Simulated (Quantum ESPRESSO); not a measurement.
Entries from a set of simulations; values are calculated unless marked as measured.

## AlN (F-43m): what a setting does to the phonons

The structure is cubic, space group F-43m (No. 216). Conventional cell: a = 4.333 Å, b = 4.333 Å, c = 4.333 Å, α = 90.00°, β = 90.00°, γ = 90.00°. Nearest to Al lie 4 N at 1.88 Å. N has 4 Al at 1.88 Å nearest. Farther neighbours and most contacts between anions are not listed.

```
method                                                                 : DFT LDA, scalar-relativistic, plane waves, PseudoDojo norm-conserving pseudopotentials
program                                                                : Quantum ESPRESSO 7.5
settings of one run                                                    : cutoff 92 Ry, 8×8×8 k-mesh, fixed occupations, response threshold 1.00e-18, field response on, q point (0, 0, 0)
notes                                                                  : These are harmonic frequencies at zero temperature: anharmonic shifts and linewidths and thermal expansion are left out. The structure comes from a database and need not be the phase that is stable at ambient conditions.
space group after relaxation                                           : F-43m
volume per atom                                                        : 10.2 Å³
gap on the k-mesh                                                      : 3.27 eV
highest optical zone-centre mode (no LO-TO term)                       : 669.5 cm⁻¹
highest mode moved by the LO-TO term                                   : 906.3 cm⁻¹
mean high-frequency dielectric constant                                : 4.5
largest Born charge in size (third of the trace)                       : 2.53 e
mean static dielectric constant                                        : 8.25
imaginary optical modes at the zone centre (no q mesh in this session) : none
shift between the two tightest values of k divisions                   : 0.0100 cm⁻¹
```

The step to the tightest k divisions moves no mode (acoustic ones at Γ apart) by more than 0.05 cm⁻¹, and from k divisions 4 on these modes hold within 1 cm⁻¹ of the tightest run. Over the series in k divisions the highest listed mode runs from 669.5 to 670.0 cm⁻¹ and the CPU time spans a factor of 13.

Measured cost of this study's runs, whether or not they are used above (LDA, AlN, 2 atoms), on shared hosts:

| program | run | k-mesh | cutoff | hardware | runs | wall time |
| --- | --- | --- | --- | --- | --- | --- |
| Quantum ESPRESSO's pw.x | SCF | 4×4×4 to 16×16×16 | 92 Ry | 4 MPI ranks of Arm Neoverse V1 | 8 | 1.8 to 12 s each |
| Quantum ESPRESSO's pw.x | cell relaxation | 8×8×8 | 110 Ry | 4 MPI ranks of Arm Neoverse V1 | 1 | 16 s |
| Quantum ESPRESSO's ph.x | phonons by linear response | 8×8×8 to 16×16×16 | 92 Ry | 4 MPI ranks of Arm Neoverse V1 | 6 | 31 s to 2.2 min each |
| Quantum ESPRESSO's dynmat.x | zone-centre modes, IR and Raman | 8×8×8 | 92 Ry | 1 thread of Arm Neoverse V1 | 2 | 0.45 to 0.46 s each |
| Quantum ESPRESSO's ph.x | phonons by linear response (altered settings) | 4×4×4 to 6×6×6 | 92 Ry | 4 MPI ranks of Arm Neoverse V1 | 2 | 9.4 to 16 s each |

Each time is that of one step. Some steps read the files of earlier runs, which need not all be listed here.

[Host names and launcher messages were left out of these logs when they were recorded.]

[Logs are printed without paths, hosts, clocks, repeated set-up lines and the standing remarks that a program may print on its own settings, such as how far it seeks lower states.]

[Hosts, paths, dates, database ids (printed as entryN), source tags and the programs' standing remarks are cut or masked in the printed files.]
